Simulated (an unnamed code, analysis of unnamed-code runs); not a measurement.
# Cr_P (−2) in a 64-atom cell of KPF6 (R-3), part 2 of 2

Aim: the structure, spin and electronic states of Cr_P in KPF6 (R-3) with charge −2. The model is a cell of 64 host atoms with 1 P taken out and 1 Cr put in.

unnamed code; plane-wave PAW DFT, PBEsol; relaxation and single points of a defect supercell at fixed charge in a uniform background.

So far: The starting structure; Relaxing the atoms, PBEsol.

In doubt: warnings of the run leave room for a lower electronic state (step 2), so energies may not be the lowest and differences between runs may mislead.

### 2. Relaxing the atoms, PBEsol (continued)

Level of this step: plane-wave PAW DFT, PBEsol; relaxation of all atoms of a defect supercell at fixed charge in a uniform background; PAW set soft_1 (unnamed code).

The steps of the relaxation:

```csv
step,energy less that of the first step (eV),largest force component (eV/Å)
1,0.0000,8.7645
2,-5.3482,4.2807
3,-8.6011,1.5384
4,-8.9789,0.5479
5,-9.0378,0.3734
6,-9.0722,0.0233
7,-9.0722,0.0232
8,-9.0759,0.0135
9,-9.0776,0.0230
10,-9.0782,0.0165
11,-9.0786,0.0187
12,-9.0787,0.0112
13,-9.0787,0.0070
```

The atoms that moved most (Å, from the sites as typed, ahead of the random displacement):

```csv
atom,dx,dy,dz,length
K1,0.000,-0.001,0.318,0.318
K57,0.000,0.001,-0.317,0.317
F52,-0.084,0.202,0.192,0.291
F14,0.084,-0.201,-0.191,0.290
F43,0.216,-0.028,0.190,0.289
F32,-0.132,-0.173,0.191,0.289
F37,0.132,0.174,-0.189,0.289
F23,-0.216,0.029,-0.189,0.288
```

The largest force component ends at 0.0070 eV/Å, within the tolerance of 0.01 eV/Å. The energy fell by 9.08 eV, counted from the randomly displaced start.

Neighbours of Cr58 at the end:

```csv
atom,distance (Å)
F37,1.905
F23,1.905
F43,1.905
F32,1.905
F14,1.907
F52,1.907
K57,3.219
K1,3.219
```

### 3. Single point on the relaxed structure

This run also reports how far each state near the gap is spread, and the spin density at the nuclei.

qm2_M1.point/input.yaml

```yaml
crystal:
  checkpoint: "../qm2_M1.relax_smeared.run"
  host: checkpoint
total_charge: -2
basis:
  ecutwfc: 420
  xc_grid: 2
hamiltonian:
  xc: pbesol
  pseudopotentials: { kind: paw, paw: { folder: soft_1 }, xc_functional: pbe }
kpoints:
  mp_grid: { grid: [1, 1, 1] }
magnetization:
  spin_polarized: true
  initial_magnetization: 1
  spin_locking: { lock_magnetization: hard }
scf:
  occupations: { method: fermi_dirac, width: 0.01 }
  max_iter: 60
output:
  forces: true
  eigenvalues: true
  charged_corrections:
    epsilon: [1.89, 1.89, 1.92]
    static_epsilon: [7.5, 7.5, 5.15]
    defect_position: [0.5, 0.5, 0.5]
  eigenstates: { localisation: true }
  populations: true
  efg: {}
  band_densities: [{ bands: [v1, v1] }, { bands: [c1, c1] }]
  write_density: true
  write_potential: true
  volumetric_format: npy
  elf: true
checkpoint:
  read: "../qm2_M1.relax_smeared.run"
  write: "../qm2_M1.point.run"
  compress: false
  write_wavefunctions: false
  write_every: 100000
```

Command:

```bash
$ dft run input.yaml --threads 4 --pin off --max-ram 11304MiB --backend cpu --events-out ev --progress --plain --runs-dir out
```

Numbers of over 12 decimals in the logs are rounded to 6 here.

Output:

```text
[...]
crystal.checkpoint: the structure is that of <dir>, a `relax` run, at its step 13: its result, under pbesol at a charge of -2 e; 64 atoms read, 1 with a starting moment; crystal.structure_sha256 for this input is
[...]
Crystal: 64 atoms, lattice volume = 870.512 Å³
Basis set: ecut = 420 eV, 16965 PW (Γ), exchange–correlation on 144×144×144 points (8 copies of the dense FFT grid, shifted against one another)
Bands: 294, of which v1, the nominal top of the filled ones, is band 230 counted from 1 (229 counted from 0)
Symmetry: 1 space group operations
[...]
k-points: 1
[...]
Stability of the state it starts from, as read at its close in the collinear treatment: not read negative (Ritz values of 1 − χ₀K, real part plus size of imaginary part, from 1.0 to 1.5, by its mixing steps under no symmetry); [...]
Starting moments: Σ|m| = 1 μB on 1 of 64 sites; this step starts from the density that it was given
[...]
SCF iter   1: F=—  HF=-59115.393097 eV  |F-HF|=—  |Δ(HF+E_count)|=         —  Δρ=1.55e-6 (↑1.55e-6 ↓1.50e-6)  dr2=4.81e-8  dr2_m=1.29e-9  M=1.000 μB ∫|m|=1.769 μB  β_m=0.30  ethr=3.31e-11  ⟨swp⟩=3.5  Hψ=1438  notcnv=0
[...]
SCF iter   2: F=-59115.393097 eV  HF=-59115.393097 eV  |F-HF|=1.92e-9  |Δ(HF+E_count)|=   7.47e-9  Δρ=6.40e-7 (↑6.40e-7 ↓6.24e-7)  dr2=7.67e-9  dr2_m=1.21e-9  M=1.000 μB ∫|m|=1.769 μB  ethr=1.05e-11  ⟨swp⟩=9.0  Hψ=3017  notcnv=0
SCF 1 converged in 2 iterations: F = -59115.393097 eV  dr2 = 7.67e-9
[...]
SCF converged after 2 iterations
[...]
Magnetization: 1.0000 μB (230.0000 up, 229.0000 down)
Absolute magnetization: 2.0900 μB (∫|ρ↑−ρ↓|, with the PAW one-centre terms)
[...]
Per-site moments (μB) at R_I (Å): [(0.00012739, 1.065866), (2.6659483074840867e-7, 0.670516), (-2.1672442781605955e-5, 0.667440), [... 61 left out ...]
Free energy (F): -59115.393097 eV
[...]
Internal energy: -59115.393097 eV  (E = F + TS)
E sigma→0 (E₀):  -59115.393097 eV
Fermi energy:    6.913500 (↑ 6.676471, ↓ 7.099295) eV
[...]
--- Forces (eV/Å), atoms counted from 1 ---
  atom   1  K      0.00003603     0.00006059     0.00071465
  atom   2  P      0.00080046    -0.00228939     0.00705316
  [... 11 atoms left out ...]
  atom  14  F      0.00000251    -0.00065317    -0.00066825
  [... 8 atoms left out ...]
  atom  23  F     -0.00078604     0.00037525    -0.00083408
  [... 6 atoms left out ...]
  atom  30  F     -0.00000440     0.00003058     0.00002856
  [... 1 atom left out ...]
  atom  32  F      0.00035568    -0.00007487    -0.00111833
  [... 4 atoms left out ...]
  atom  37  F      0.00168113     0.00030444    -0.00155687
  [... 5 atoms left out ...]
  atom  43  F      0.00050639    -0.00057177    -0.00064269
  [... 8 atoms left out ...]
  atom  52  F      0.00004147    -0.00018909    -0.00064393
  [... 4 atoms left out ...]
  atom  57  K     -0.00030683     0.00032014     0.00009728
  atom  58  Cr    -0.00066273    -0.00015801     0.00240298
  [... 6 atoms left out ...]
  max |Σ_I F_I| component: 6.98e-5 eV/Å
--- PAW observables at the nuclei: V_zz in 10²¹ V/m², potentials from the cell's mean, atoms counted from 1 ---
  atom   1  K  V_zz =    -1.239419   η = 0.0033   by run symmetry: allowed
            electrostatic potential = -2064.153583 V   contact ρ = 34983.992897 e/Å³   contact ρ_s (e/Å³): all electrons +0.001143, valence +0.001211
  [... 24 lines on atoms farther from the defect left out ...]
  atom  14  F  V_zz =    +8.114233   η = 0.2539   by run symmetry: allowed
[...]
atom  23  F  V_zz =    +8.057530   η = 0.2404   by run symmetry: allowed
[...]
atom  30  F  V_zz =   +19.022988   η = 0.1142   by run symmetry: allowed
[...]
atom  32  F  V_zz =    +8.058440   η = 0.2436   by run symmetry: allowed
[...]
atom  37  F  V_zz =    +8.059925   η = 0.2433   by run symmetry: allowed
[...]
atom  43  F  V_zz =    +8.058167   η = 0.2405   by run symmetry: allowed
[...]
atom  52  F  V_zz =    +8.116660   η = 0.2542   by run symmetry: allowed
[...]
atom  57  K  V_zz =    -1.240100   η = 0.0052   by run symmetry: allowed
[...]
atom  58  Cr V_zz =    -0.729014   η = 0.6419   by run symmetry: allowed
[...]
F Makov-Payne    = n/a  (the rows are of the electrons' constant alone; dft place-levels tells what screens the charge)
[...]
--- Band table (eV) ---
[...]
--- Löwdin populations: 64 sites ---
  site symbol       q [e]    m [muB]
     0      K      8.1661     0.0008
     1      P      2.6388     0.0000
  [... 11 atoms left out ...]
    13      F      7.6199     0.0515
  [... 8 atoms left out ...]
    22      F      7.6167    -0.0118
  [... 6 atoms left out ...]
    29      F      7.4535     0.0000
  [... 1 atom left out ...]
    31      F      7.6168    -0.0110
  [... 4 atoms left out ...]
    36      F      7.6167    -0.0110
  [... 5 atoms left out ...]
    42      F      7.6167    -0.0118
  [... 8 atoms left out ...]
    51      F      7.6199     0.0516
  [... 4 atoms left out ...]
    56      K      8.1661     0.0008
    57     Cr     12.6119     0.9050
  [... 6 atoms left out ...]
  spilling = 0.008090 (of n_electrons = 459.000000)
--- Band densities, each state counted as filled ---
  window                                       electrons  max residual (eV)  cut levels
  bands: [v1, v1]                    1.000000 + 1.000000             1.9e-5           0
  bands: [c1, c1]                    1.000000 + 1.000000             9.7e-5           0
```

It took 17 s on 4 threads of Arm Neoverse V1, shared host; peak memory 1.6 GiB; 64 s of CPU time.

From eigenstates.tsv, first k-point; energies on the run's zero. The participation number counts the atoms that a state is spread over, of 64; bands count from 0.

```csv
spin,band,energy (eV),occupation,participation,largest share on,share
down,223,1.733,1.00,5.2,F32,0.28
down,224,1.823,1.00,5.2,F14,0.28
down,225,1.984,1.00,5.3,F23,0.22
down,226,2.041,1.00,5.8,F52,0.23
down,227,2.213,1.00,6.1,F52,0.21
down,228,6.465,1.00,1.5,Cr58,0.81
down,229,7.733,0.00,58.9,P10,0.02
down,230,7.868,0.00,1.5,Cr58,0.82
down,231,7.925,0.00,1.4,Cr58,0.83
down,232,8.985,0.00,2.5,Cr58,0.63
down,233,9.097,0.00,4.8,Cr58,0.44
up,224,1.794,1.00,5.9,F23,0.21
up,225,1.974,1.00,5.8,F52,0.23
up,226,2.012,1.00,6.3,F23,0.18
up,227,2.188,1.00,6.1,F43,0.18
up,228,5.955,1.00,1.5,Cr58,0.80
up,229,5.991,1.00,1.5,Cr58,0.81
up,230,7.362,0.00,1.5,Cr58,0.82
up,231,7.733,0.00,58.3,P10,0.02
up,232,8.523,0.00,1.9,Cr58,0.72
up,233,8.667,0.00,1.9,Cr58,0.71
up,234,9.221,0.00,24.7,P34,0.11
```

Under PBEsol at the zone centre alone, the highest filled state is spin down, spread over 1 of 64 atoms, and the lowest empty one, 0.90 eV above it, is spin up, spread over 1 of 64 atoms.

Löwdin populations of the atoms near the centre, and their excess over far atoms of the same element, which can also hold differences between inequivalent host sites (the log counts sites from 0):

```csv
atom,distance from the centre (Å),electrons,excess
Cr58,0.00,12.612,-
F23,1.90,7.617,0.160
F37,1.90,7.617,0.160
F32,1.91,7.617,0.160
F14,1.91,7.620,0.163
F43,1.91,7.617,0.160
F52,1.91,7.620,0.163
K1,3.22,8.166,-
```

The largest moments in the atoms' spheres: Cr58 0.78, F52 0.04, F14 0.04, F43 -0.01, F23 -0.01, F32 -0.01 μB.

Isotropic hyperfine couplings from the contact spin densities (Fermi contact term with core polarisation, no dipolar part), the largest:

```csv
atom,isotope,distance from the centre (Å),contact spin density (e/Å³),A (MHz)
Cr58,53Cr,0.00,-0.922,34.6
F14,19F,1.91,-0.0178,-11.1
F52,19F,1.91,-0.0178,-11.1
F6,19F,4.34,-0.00577,-3.6
F60,19F,4.34,-0.00575,-3.6
F64,19F,4.34,0.00490,3.1
F5,19F,4.34,0.00489,3.0
F59,19F,4.34,0.00481,3.0
F7,19F,4.34,0.00480,3.0
F55,19F,3.87,0.00403,2.5
```

Spin density in the ac plane at fractional y = 0.500, through the centre, with atoms of F and P and Cr within 0.45 Å of it.

Values in units of 1e-1 e/Å³, 13 rows by 16 columns, each cell a mean:
```
 0.0  0.0  0.0  0.0  0.0  0.0  0.0  0.0  0.0  0.0  0.0  0.0  0.0  0.0  0.0  0.0
 0.0  0.0  0.0  0.0  0.0  0.0  0.0  0.0  0.0  0.0  0.0  0.0  0.0  0.0  0.0  0.0
 0.0  0.0  0.0  0.0  0.0  0.0  0.0  0.0  0.0  0.0  0.0  0.0  0.0  0.0  0.0  0.0
 0.0  0.0  0.0  0.0  0.0  0.0  0.0  0.0  0.0  0.0 -0.1  0.0  0.0  0.0  0.0  0.0
 0.0  0.0  0.0  0.0  0.0  0.0  0.0  0.1  0.0 -0.1 -0.1  0.1  0.0  0.0  0.0  0.0
 0.0  0.0  0.0  0.0  0.0  0.0  0.4  3.5 -0.1  0.2  0.0  0.0  0.0  0.0  0.0  0.0
 0.0  0.0  0.0  0.0  0.0  0.0  0.9  5.3  8.7  2.1  0.1  0.0  0.0  0.0  0.0  0.0
 0.0  0.0  0.0  0.0  0.0  0.1  0.0 -1.1  1.5  0.6  0.0  0.0  0.0  0.0  0.0  0.0
 0.0  0.0  0.0  0.0  0.0 -0.1 -0.1  0.0  0.0  0.0  0.0  0.0  0.0  0.0  0.0  0.0
 0.0  0.0  0.0  0.0  0.0  0.0  0.0  0.0  0.0  0.0  0.0  0.0  0.0  0.0  0.0  0.0
 0.0  0.0  0.0  0.0  0.0  0.0  0.0  0.0  0.0  0.0  0.0  0.0  0.0  0.0  0.0  0.0
 0.0  0.0  0.0  0.0  0.0  0.0  0.0  0.0  0.0  0.0  0.0  0.0  0.0  0.0  0.0  0.0
 0.0  0.0  0.0  0.0  0.0  0.0  0.0  0.0  0.0  0.0  0.0  0.0  0.0  0.0  0.0  0.0
```
Columns run along a (9.7 Å), rows up along c (9.7 Å). Atoms in or near the plane, at fractional coordinates: F at (0.13, 0.10), F at (0.13, 0.61), P at (0.00, 0.00), F at (0.35, 0.37), P at (0.00, 0.50), F at (0.37, 0.89), F at (0.63, 0.11), F at (0.65, 0.63), P at (0.50, 0.00), F at (0.87, 0.39), Cr at (0.50, 0.50), F at (0.87, 0.90).

Valence density in the ac plane at fractional y = 0.500, through the centre, with atoms of F and P and Cr within 0.45 Å of it. It is the smooth field of the valence electrons, not physical close to the nuclei.

Ten steps, logarithmic in the rise over the least value, from '0' (0 e/Å³) to '9' (16 e/Å³), each cell a mean:
```
232100001334322321000023332
332100014665333210000246543
221100025885322210000257642
111000014663111100000245421
000000001221000000000012100
000000000000000000000000000
000111000000000012221000000
012443100000000135642000011
125774100001111257752000122
235774100001233346531000123
234542000012577533210001233
123210000014899621000001232
232100001124798520000013332
332100013443465210000146643
222100035763221110000368742
111000136763100000000256531
000000024431000000000123210
000000001110000000000000000
000010000000000001100000000
012332000000000134420000001
124664100001111367631000112
235664100012223468631000122
234442000012333455410001223
123210000112212332100001232
```
Columns run along a (9.7 Å), rows up along c (9.7 Å). Atoms in or near the plane, at fractional coordinates: F at (0.13, 0.10), F at (0.13, 0.61), P at (0.00, 0.00), F at (0.35, 0.37), P at (0.00, 0.50), F at (0.37, 0.89), F at (0.63, 0.11), F at (0.65, 0.63), P at (0.50, 0.00), F at (0.87, 0.39), Cr at (0.50, 0.50), F at (0.87, 0.90).

Electrostatic potential energy in the ac plane at fractional y = 0.500, through the centre, with atoms of F and P and Cr within 0.45 Å of it. With pseudopotentials it is smooth inside the atoms' cores, unlike the true potential.

Ten even steps from '0' (-44 eV) to '9' (10 eV), each cell a mean:
```
015899999874000379999998620
357999997324424789999974453
789999995114778899999942377
999999997448999999999975799
999999999999999999999999999
999999999999999999999999999
999999999999999999999999999
998768999999999985579999999
885226999999999962269999998
564127999999866774589999986
014579999997433478999999851
004899999985343379999998720
015899999985233489999998620
357999999777444799999973343
789999995248888999999931267
999999994259999999999953589
999999998799999999999998999
999999999999999999999999999
999999999999999999999999999
999889999999999987799999999
887337999999988841389999998
565237999998766621389999986
014579999987300355799999851
004799999984000168999998720
```
Columns run along a (9.7 Å; values clipped at the 3rd and 97th percentile), rows up along c (9.7 Å). Atoms in or near the plane, at fractional coordinates: F at (0.13, 0.10), F at (0.13, 0.61), P at (0.00, 0.00), F at (0.35, 0.37), P at (0.00, 0.50), F at (0.37, 0.89), F at (0.63, 0.11), F at (0.65, 0.63), P at (0.50, 0.00), F at (0.87, 0.39), Cr at (0.50, 0.50), F at (0.87, 0.90).

From the caveats of place-levels on the PBEsol run of this state at the zone centre alone, each cut to its opening words:

- charge −2 (1 μB): it parts from the run that its charge is read beside by 2 carriers, of which the mean alone is read, by its potential at epsilon [1.89, 1.89, 1.92], taken for [...]
- charge −2 (1 μB): its only k-point is the zone centre, where a defect's energies can be off by tenths of an eV or more
- charge −2 (1 μB): its alignment with the host at atomic sites is doubtful: the mean over the far sites moves by -0.2159 eV from their farther parts to their nearer, more than [...]
- charge −2 (1 μB): flagged: stability check not made

### 4. Results

* charge: −2
* total moment: 1.00 μB, locked in the input
* energy over the lowest state of this charge, uncorrected: 1.03 eV
* energy gained in the first finished relaxation of this state as set up: 9.08 eV, from the randomly displaced start
* largest displacement from the ideal sites: 0.32 Å
* neighbours of Cr58: F 1.91, F 1.91, F 1.91, F 1.91, F 1.91, F 1.91 Å
* move of Cr58 off its site: 0.00 Å
* highest filled state at the first k-point: spin down, spread over 1 of 64 atoms
* lowest empty state at the first k-point: 0.90 eV above it, spin up, spread over 1 of 64 atoms
* largest moment in an atom's sphere: 0.78 μB on Cr58
* largest contact hyperfine coupling: 35 MHz (53Cr, Cr58)

**Reading.** At charge −2 the cell relaxes by 9.08 eV from its start (a figure that depends in part on that start) in its first finished relaxation; after the last one (PBEsol) atoms stand up to 0.32 Å from the ideal sites; at the first k-point the highest filled state is spread over 1 of 64 atoms and the lowest empty one lies 0.90 eV above it. place-levels (PBEsol) holds charge −2 at 3 μB (lowest) and 1 μB (1.03 eV over the lowest). Another run of this charge, with another spin or start, lies 1.03 eV lower under PBEsol at the zone centre alone, so this is not the ground state. The energy fell by 9.079 eV from the randomly displaced start; against the sites as typed, K1 ends farthest off, by 0.32 Å. What this leaves open: sampling at the zone centre alone can move energies of charged and open-shell states by tenths of an eV or more in cells of this size; PBEsol makes the gap too small and tends to spread out bound carriers.

[Logs are printed without paths, hosts, clocks, repeated set-up lines and the standing remarks that a program may print on its own settings, such as how far it seeks lower states.]

[Hosts, paths, dates, database ids (printed as entryN), source tags and the programs' standing remarks are cut or masked in the printed files.]

[A defect's name tells the site on which it was built; relaxed atoms can leave that site.]

[For some hosts the program warned that the k-mesh of the response run may be too coarse for force constants and the static dielectric constant; such warnings are not shown here.]
